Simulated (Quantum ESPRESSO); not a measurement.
# Bands by layer and vacuum level of bilayer GeS2, part 3 of 8

Wanted: the bands by layer, the work function or ionisation potential, and valence spectra of bilayer GeS2.

Quantum ESPRESSO 7.5; DFT, PBEsol, plane waves, ultrasoft GBRV pseudopotentials, scalar-relativistic.

So far, gap on the k-mesh (eV): step 2 (the crystal that the slab is cut from) 1.04.

## Step 4: Self-consistent run

The self-consistent run comes first.

Input file scf.in:

```
&control
  calculation = 'scf'
  prefix = 'pes'
  outdir = './tmp'
  pseudo_dir = './pp'
  tprnfor = .true.
/
&system
  ibrav = 0
  nat = 6
  ntyp = 2
  ecutwfc = 40.0
  ecutrho = 200.0
  occupations = 'smearing'
  nbnd = 35
  smearing = 'fd'
  degauss = 0.00147
/
&electrons
  conv_thr = 6e-09
  mixing_beta = 0.3
  electron_maxstep = 120
  mixing_mode = 'local-TF'
/
ATOMIC_SPECIES
S 32.0600 s_pbesol_v1.4.uspp.F.UPF
Ge 72.6300 ge_pbesol_v1.4.uspp.F.UPF
CELL_PARAMETERS angstrom
 3.487349770 0.000000000 0.000000000
 0.000000000 3.487349770 0.000000000
 0.000000000 0.000000000 23.500186470
ATOMIC_POSITIONS crystal
S 0.500000000 0.000000000 0.669466360
Ge 0.500000000 0.500000000 0.609509020
S 0.000000000 0.500000000 0.549498480
S 0.500000000 0.000000000 0.450501520
Ge 0.000000000 0.000000000 0.390490980
S 0.000000000 0.500000000 0.330533640
K_POINTS automatic
8 8 1 0 0 0
```

Run with:

```console
$ OMP_NUM_THREADS=1 mpirun -n 8 pw.x -nk 8 -in scf.in > scf.out
```

The log of the run:

```text
[banner, memory and clock lines left out]
Program PWSCF v.7.5 starts

          URL

     Message from routine setup:
     using ibrav=0 with symmetry is DISCOURAGED, use correct ibrav instead

     G-vector sticks info

     bravais-lattice index     =            0
     lattice parameter (alat)  =       6.5901  a.u.
     unit-cell volume          =    1928.6744 (a.u.)^3
     number of atoms/cell      =            6
     number of atomic types    =            2
     number of electrons       =        52.00
     number of Kohn-Sham states=           35
     kinetic-energy cutoff     =      40.0000  Ry
     charge density cutoff     =     200.0000  Ry
     scf convergence threshold =      6.0E-09
     mixing beta               =       0.3000
     number of iterations used =            8  local-TF  mixing
     Exchange-correlation= SLA  PW   PSX  PSC
                           (   1   4  10   8   0   0   0)

     celldm(1)=   6.590136  celldm(2)=   0.000000  celldm(3)=   0.000000
     celldm(4)=   0.000000  celldm(5)=   0.000000  celldm(6)=   0.000000

     crystal axes: (cart. coord. in units of alat)
               a(1) = (   1.000000   0.000000   0.000000 )
               a(2) = (   0.000000   1.000000   0.000000 )
               a(3) = (   0.000000   0.000000   6.738695 )

     reciprocal axes: (cart. coord. in units 2 pi/alat)
               b(1) = (  1.000000  0.000000  0.000000 )
               b(2) = (  0.000000  1.000000  0.000000 )
               b(3) = (  0.000000  0.000000  0.148397 )

     PseudoPot. # 1 for S  read from file:
     ./pp/s_pbesol_v1.4.uspp.F.UPF
     Pseudo is Ultrasoft + core correction, Zval =  6.0
     Generated by new atomic code, or converted to UPF format
     Using radial grid of  907 points,  6 beta functions with:
                l(1) =   0
                l(2) =   0
                l(3) =   1
                l(4) =   1
                l(5) =   2
                l(6) =   2
     Q(r) pseudized with  8 coefficients,  rinner =    1.300   1.300   1.300
                                                       1.300   1.300

     PseudoPot. # 2 for Ge read from file:
     ./pp/ge_pbesol_v1.4.uspp.F.UPF
     Pseudo is Ultrasoft + core correction, Zval = 14.0
     Generated by new atomic code, or converted to UPF format
     Using radial grid of  873 points,  6 beta functions with:
                l(1) =   0
                l(2) =   0
                l(3) =   1
                l(4) =   1
                l(5) =   2
                l(6) =   2
     Q(r) pseudized with  8 coefficients,  rinner =    1.400   1.400   1.400
                                                       1.400   1.400

     atomic species   valence    mass     pseudopotential
     S                 6.00    32.06000     S ( 1.00)
     Ge               14.00    72.63000     Ge( 1.00)

      8 Sym. Ops., with inversion, found ( 4 have fractional translation)

   Cartesian axes

     site n.     atom                  positions (alat units)
         1        S      tau(   1) = (   0.5000000   0.0000000   4.5113296  )
         2        Ge     tau(   2) = (   0.5000000   0.5000000   4.1072954  )
         3        S      tau(   3) = (   0.0000000   0.5000000   3.7029027  )
         4        S      tau(   4) = (   0.5000000   0.0000000   3.0357923  )
         5        Ge     tau(   5) = (   0.0000000   0.0000000   2.6313996  )
         6        S      tau(   6) = (   0.0000000   0.5000000   2.2273654  )

     number of k points=    25  Fermi-Dirac smearing, width (Ry)=  0.0015
                       cart. coord. in units 2pi/alat
        k(    1) = (   0.0000000   0.0000000   0.0000000), wk =   0.0312500
        k(    2) = (   0.0000000   0.1250000   0.0000000), wk =   0.0625000
        k(    3) = (   0.0000000   0.2500000   0.0000000), wk =   0.0625000
        k(    4) = (   0.0000000   0.3750000   0.0000000), wk =   0.0625000
        k(    5) = (   0.0000000  -0.5000000   0.0000000), wk =   0.0312500
        k(    6) = (   0.1250000   0.1250000   0.0000000), wk =   0.1250000
        k(    7) = (   0.1250000   0.2500000   0.0000000), wk =   0.1250000
        k(    8) = (   0.1250000   0.3750000   0.0000000), wk =   0.1250000
        k(    9) = (   0.1250000  -0.5000000   0.0000000), wk =   0.0625000
        k(   10) = (   0.2500000   0.2500000   0.0000000), wk =   0.1250000
        k(   11) = (   0.2500000   0.3750000   0.0000000), wk =   0.1250000
        k(   12) = (   0.2500000  -0.5000000   0.0000000), wk =   0.0625000
        k(   13) = (   0.3750000   0.3750000   0.0000000), wk =   0.1250000
        k(   14) = (   0.3750000  -0.5000000   0.0000000), wk =   0.0625000
        k(   15) = (  -0.5000000  -0.5000000   0.0000000), wk =   0.0312500
        k(   16) = (   0.1250000   0.0000000   0.0000000), wk =   0.0625000
        k(   17) = (   0.2500000   0.0000000   0.0000000), wk =   0.0625000
        k(   18) = (   0.3750000   0.0000000   0.0000000), wk =   0.0625000
        k(   19) = (  -0.5000000   0.0000000   0.0000000), wk =   0.0312500
        k(   20) = (   0.2500000   0.1250000   0.0000000), wk =   0.1250000
        k(   21) = (   0.3750000   0.1250000   0.0000000), wk =   0.1250000
        k(   22) = (  -0.5000000   0.1250000   0.0000000), wk =   0.0625000
        k(   23) = (   0.3750000   0.2500000   0.0000000), wk =   0.1250000
        k(   24) = (  -0.5000000   0.2500000   0.0000000), wk =   0.0625000
        k(   25) = (  -0.5000000   0.3750000   0.0000000), wk =   0.0625000

     Dense  grid:    91975 G-vectors     FFT dimensions: (  30,  30, 200)

     Smooth grid:    66019 G-vectors     FFT dimensions: (  30,  30, 180)

     Initial potential from superposition of free atoms

     starting charge      51.9982, renormalised to      52.0000

     negative rho (up, down):  2.158E-04 0.000E+00
     Starting wfcs are   34 randomized atomic wfcs +    1 random wfcs

     per-process dynamical memory:    92.8 Mb

     Self-consistent Calculation

     iteration #  1     ecut=    40.00 Ry     beta= 0.30
     Davidson diagonalization with overlap
     ethr =  1.00E-02,  avg # of iterations =  6.2

     Threshold (ethr) on eigenvalues was too large:
     Diagonalizing with lowered threshold

     Davidson diagonalization with overlap
     ethr =  4.26E-04,  avg # of iterations =  2.4

     negative rho (up, down):  4.190E-06 0.000E+00

     total energy              =    -522.58387471 Ry
     estimated scf accuracy    <       0.21649557 Ry

     iteration #  2     ecut=    40.00 Ry     beta= 0.30
     Davidson diagonalization with overlap
     ethr =  4.16E-04,  avg # of iterations =  1.0

[...]
Davidson diagonalization with overlap
     ethr =  1.80E-07,  avg # of iterations =  4.0

     negative rho (up, down):  2.071E-05 0.000E+00

     total energy              =    -522.54945784 Ry
     estimated scf accuracy    <       0.00000718 Ry

     iteration # 10     ecut=    40.00 Ry     beta= 0.30
     Davidson diagonalization with overlap
     ethr =  1.38E-08,  avg # of iterations =  2.9

     negative rho (up, down):  2.006E-05 0.000E+00

     total energy              =    -522.54947188 Ry
     estimated scf accuracy    <       0.00000464 Ry

     iteration # 11     ecut=    40.00 Ry     beta= 0.30
     Davidson diagonalization with overlap
     ethr =  8.93E-09,  avg # of iterations =  5.3

     negative rho (up, down):  2.249E-05 0.000E+00

     total energy              =    -522.54947307 Ry
     estimated scf accuracy    <       0.00000111 Ry

     iteration # 12     ecut=    40.00 Ry     beta= 0.30
     Davidson diagonalization with overlap
     ethr =  2.14E-09,  avg # of iterations =  2.0

     negative rho (up, down):  5.172E-05 0.000E+00

     total energy              =    -522.54947328 Ry
     estimated scf accuracy    <       0.00000018 Ry

     iteration # 13     ecut=    40.00 Ry     beta= 0.30
     Davidson diagonalization with overlap
     ethr =  3.53E-10,  avg # of iterations =  3.7

     negative rho (up, down):  5.688E-05 0.000E+00

     total energy              =    -522.54947332 Ry
     estimated scf accuracy    <       0.00000005 Ry

     iteration # 14     ecut=    40.00 Ry     beta= 0.30
     Davidson diagonalization with overlap
     ethr =  9.08E-11,  avg # of iterations =  3.1

     negative rho (up, down):  5.640E-05 0.000E+00

     total energy              =    -522.54947332 Ry
     estimated scf accuracy    <       0.00000003 Ry

     iteration # 15     ecut=    40.00 Ry     beta= 0.30
     Davidson diagonalization with overlap
     ethr =  5.09E-11,  avg # of iterations =  2.0

     negative rho (up, down):  5.691E-05 0.000E+00

     End of self-consistent calculation

          k = 0.0000 0.0000 0.0000 (  8305 PWs)   bands (ev):

   -25.5268 -25.5268 -25.5143 -25.5142 -25.5142 -25.5141 -25.4911 -25.4910
   -25.4460 -25.4460 -15.3737 -15.1732 -13.3693 -12.9689  -6.9956  -6.1960
    -3.8072  -3.6417  -3.5875  -3.4914  -3.0808  -1.9636  -1.2814  -0.9342
    -0.7839  -0.5979   0.7721   1.1997   1.4879   1.5776   4.6814   4.7679
     4.9337   5.2445   5.2922

          k = 0.0000 0.1250 0.0000 (  8273 PWs)   bands (ev):

   -25.5256 -25.5255 -25.5148 -25.5147 -25.5140 -25.5140 -25.4900 -25.4899
   -25.4470 -25.4470 -15.2466 -15.0440 -13.2917 -12.9365  -7.1041  -6.3863
    -4.3472  -4.2676  -3.7308  -3.4272  -3.1650  -2.0291  -1.6805  -1.0083
    -0.8666  -0.7417   1.0453   1.5285   2.2720   2.4718   4.4542   4.6194
     4.8765   5.2694   5.3892

          k = 0.0000 0.2500 0.0000 (  8269 PWs)   bands (ev):

   -25.5275 -25.5275 -25.5137 -25.5137 -25.5120 -25.5119 -25.4864 -25.4863
   -25.4494 -25.4494 -14.8910 -14.6875 -13.1006 -12.8806  -7.6743  -7.2093
    -5.0464  -4.8600  -3.6839  -3.5294  -3.2714  -2.4349  -2.2540  -1.4655
    -0.6943  -0.6320   1.0929   1.6436   3.5287   3.7233   4.2898   4.6196
     4.6769   5.2932   5.7916

          k = 0.0000 0.3750 0.0000 (  8210 PWs)   bands (ev):

   -25.5322 -25.5322 -25.5134 -25.5133 -25.5078 -25.5078 -25.4813 -25.4813
   -25.4519 -25.4519 -14.4083 -14.2384 -12.9313 -12.8889  -8.5013  -8.2554
    -5.2824  -4.8595  -4.2127  -3.2859  -3.1287  -2.9495  -2.5401  -1.7530
    -0.5100  -0.5028   1.0170   1.5467   3.5683   3.8306   4.4114   4.7360
     4.8273   5.1295   6.5664

          k = 0.0000-0.5000 0.0000 (  8246 PWs)   bands (ev):

[...]
4.7910   4.7910   7.1779

          k = 0.1250 0.1250 0.0000 (  8281 PWs)   bands (ev):

[...]
4.7743   5.0756   5.3588

          k = 0.1250 0.2500 0.0000 (  8264 PWs)   bands (ev):

[...]
4.6801   4.7416   5.9210

          k = 0.1250 0.3750 0.0000 (  8231 PWs)   bands (ev):

[...]
5.0187   5.1331   6.7084

          k = 0.1250-0.5000 0.0000 (  8210 PWs)   bands (ev):

[...]
4.7105   4.7105   7.1030

          k = 0.2500 0.2500 0.0000 (  8235 PWs)   bands (ev):

[...]
5.6234   5.6339   6.3318

          k = 0.2500 0.3750 0.0000 (  8230 PWs)   bands (ev):

[...]
6.2253   6.3282   6.4099

          k = 0.2500-0.5000 0.0000 (  8218 PWs)   bands (ev):

[...]
6.1558   6.1558   6.6390

          k = 0.3750 0.3750 0.0000 (  8210 PWs)   bands (ev):

[...]
5.9454   6.5290   6.8878

          k = 0.3750-0.5000 0.0000 (  8220 PWs)   bands (ev):

[...]
5.9791   5.9791   7.3056

          k =-0.5000-0.5000 0.0000 (  8236 PWs)   bands (ev):

[...]
5.8748   5.8748   7.4954

          k = 0.1250 0.0000 0.0000 (  8273 PWs)   bands (ev):

[...]
5.1190   5.2031   5.2205

          k = 0.2500 0.0000 0.0000 (  8269 PWs)   bands (ev):

[...]
5.0660   5.4717   5.5663

          k = 0.3750 0.0000 0.0000 (  8210 PWs)   bands (ev):

[...]
5.1233   5.1415   6.4094

          k =-0.5000 0.0000 0.0000 (  8246 PWs)   bands (ev):

[...]
4.9569   4.9569   6.9154

          k = 0.2500 0.1250 0.0000 (  8264 PWs)   bands (ev):

[...]
4.5821   5.4209   5.8082

          k = 0.3750 0.1250 0.0000 (  8231 PWs)   bands (ev):

[...]
5.0977   5.2737   6.5372

          k =-0.5000 0.1250 0.0000 (  8210 PWs)   bands (ev):

[...]
5.0012   5.0012   6.4681

          k = 0.3750 0.2500 0.0000 (  8230 PWs)   bands (ev):

[...]
6.1418   6.2836   6.3243

          k =-0.5000 0.2500 0.0000 (  8218 PWs)   bands (ev):

   -25.5337 -25.5337 -25.5244 -25.5244 -25.4891 -25.4891 -25.4778 -25.4778
   -25.4570 -25.4570 -13.4434 -13.4434 -12.8059 -12.8059  -8.9918  -8.9918
    -5.2986  -5.2986  -4.5746  -4.5746  -3.4632  -3.4632  -2.6334  -2.6334
    -1.7472  -1.7472   1.9499   1.9499   3.2425   3.2425   3.9300   3.9300
     6.0444   6.0445   6.4379

          k =-0.5000 0.3750 0.0000 (  8220 PWs)   bands (ev):

   -25.5332 -25.5332 -25.5305 -25.5305 -25.4798 -25.4798 -25.4760 -25.4760
   -25.4600 -25.4600 -12.8639 -12.8639 -12.6527 -12.6527  -9.5542  -9.5542
    -5.7540  -5.7540  -4.1750  -4.1750  -3.6200  -3.6200  -3.1372  -3.1372
    -2.1643  -2.1643   1.5588   1.5588   2.6729   2.6729   3.3333   3.3333
     6.0558   6.0558   7.1013

     the Fermi energy is     0.1215 ev

!    total energy              =    -522.54947330 Ry
     estimated scf accuracy    <          1.6E-09 Ry
     smearing contrib. (-TS)   =      -0.00000000 Ry
     internal energy E=F+TS    =    -522.54947330 Ry

     The total energy is F=E-TS. E is the sum of the following terms:
     one-electron contribution =   -2338.70032453 Ry
     hartree contribution      =    1192.28917855 Ry
     xc contribution           =    -148.67933736 Ry
     ewald contribution        =     772.54101004 Ry

     convergence has been achieved in  15 iterations

     negative rho (up, down):  5.691E-05 0.000E+00

     Forces acting on atoms (cartesian axes, Ry/au):

     atom    1 type  1   force =     0.00000000    0.00000000    0.00208335
     atom    2 type  2   force =     0.00000000    0.00000000    0.00188849
     atom    3 type  1   force =     0.00000000    0.00000000    0.00076266
     atom    4 type  1   force =     0.00000000    0.00000000   -0.00076266
     atom    5 type  2   force =     0.00000000    0.00000000   -0.00188849
     atom    6 type  1   force =     0.00000000    0.00000000   -0.00208335

     Total force =     0.004120     Total SCF correction =     0.000197

     XML data file, charge density, pseudopotentials, collected wavefunctions

                                        0.00s GPU  (     366 calls)
```

Elapsed: 74 s, on 8 MPI ranks of Arm Neoverse N1, shared host; 9.9 min of CPU time.

Numbers from this step:

```yaml
free_energy: -7109.6478 eV
fermi_energy: 0.1215 eV
gap_on_the_k_mesh: 1.208 eV
```

## Step 5: Planar potential and vacuum level

pp.x writes the bare plus Hartree potential and average.x takes its planar mean, whose flat part in the vacuum is the vacuum level.

Input file pp.in:

```
&inputpp
  prefix = 'pes'
  outdir = './tmp'
  filplot = 'v.dat'
  plot_num = 11
/
```

Input file average.in:

```
1
v.dat
1.0
400
3
3.779
```

Run with:

```console
$ OMP_NUM_THREADS=1 pp.x -in pp.in > pp.out
$ OMP_NUM_THREADS=1 average.x < average.in > average.out
```

The log of the run:

```text
[banner, memory and clock lines left out]
Program POST-PROC v.7.5 starts

          URL

     ./tmp/pes.save/

     IMPORTANT: XC functional enforced from input :
     Exchange-correlation= PBESOL
                           (   1   4  10   8   0   0   0)
     Any further DFT definition will be discarded
     Please, verify this is what you really want

     G-vector sticks info

     negative rho (up, down):  5.691E-05 0.000E+00

     Calling punch_plot, plot_num =  11
     Writing data to file  v.dat
     Message from routine chdens:
     namelist plot not found or invalid, exiting
```

It took 2.9 s on 1 MPI rank.

Numbers from this step:

| Quantity | Value |
| --- | --- |
| ionisation potential, upper face | 5.669 eV |
| upper vacuum level less the lowest empty level (Kohn–Sham affinity) | 4.461 eV |
| ionisation potential, lower face | 5.669 eV |

The planar mean, electrostatic potential oscillates, so the rows of the table below give means over windows of 1 Å about each position, cut where the curve ends. Its maxima inside the range that stand out by 2 % of the span (Å: eV): 8.5: -3.69, 9.9: -3.71, 11.8: 3.91, 13.6: -3.71, 15.0: -3.69. Its minima: 7.8: -8.38, 9.2: -6.44, 10.6: -8.41, 12.9: -8.41, 14.3: -6.44, 15.7: -8.38.

From the valence-band maximum. Planar mean, electrostatic potential against z; means over each step:

```tsv
z (Å)	planar mean, electrostatic potential (eV)
0	5.67
1	5.67
2	5.67
3	5.67
4	5.67
5	5.66
6	5.48
7	1.37
8	-6.35
9	-5.71
10	-5.39
11	-3.02
12	2.20
13	-6.51
14	-5.38
15	-5.08
16	-4.50
17	4.71
18	5.63
19	5.67
20	5.67
21	5.67
22	5.67
23	5.67
```

(Continued in part 4 of 8.)

[Logs are printed without paths, hosts, clocks, repeated set-up lines and the standing remarks that a program may print on its own settings, such as how far it seeks lower states.]

[Hosts, paths, dates, database ids (printed as entryN), source tags and the programs' standing remarks are cut or masked in the printed files.]

[Maps of the electrostatic potential energy from the unnamed code leave out the sawtooth potential of an applied field or a dipole correction, so their vacuum need not be flat; work functions include it.]
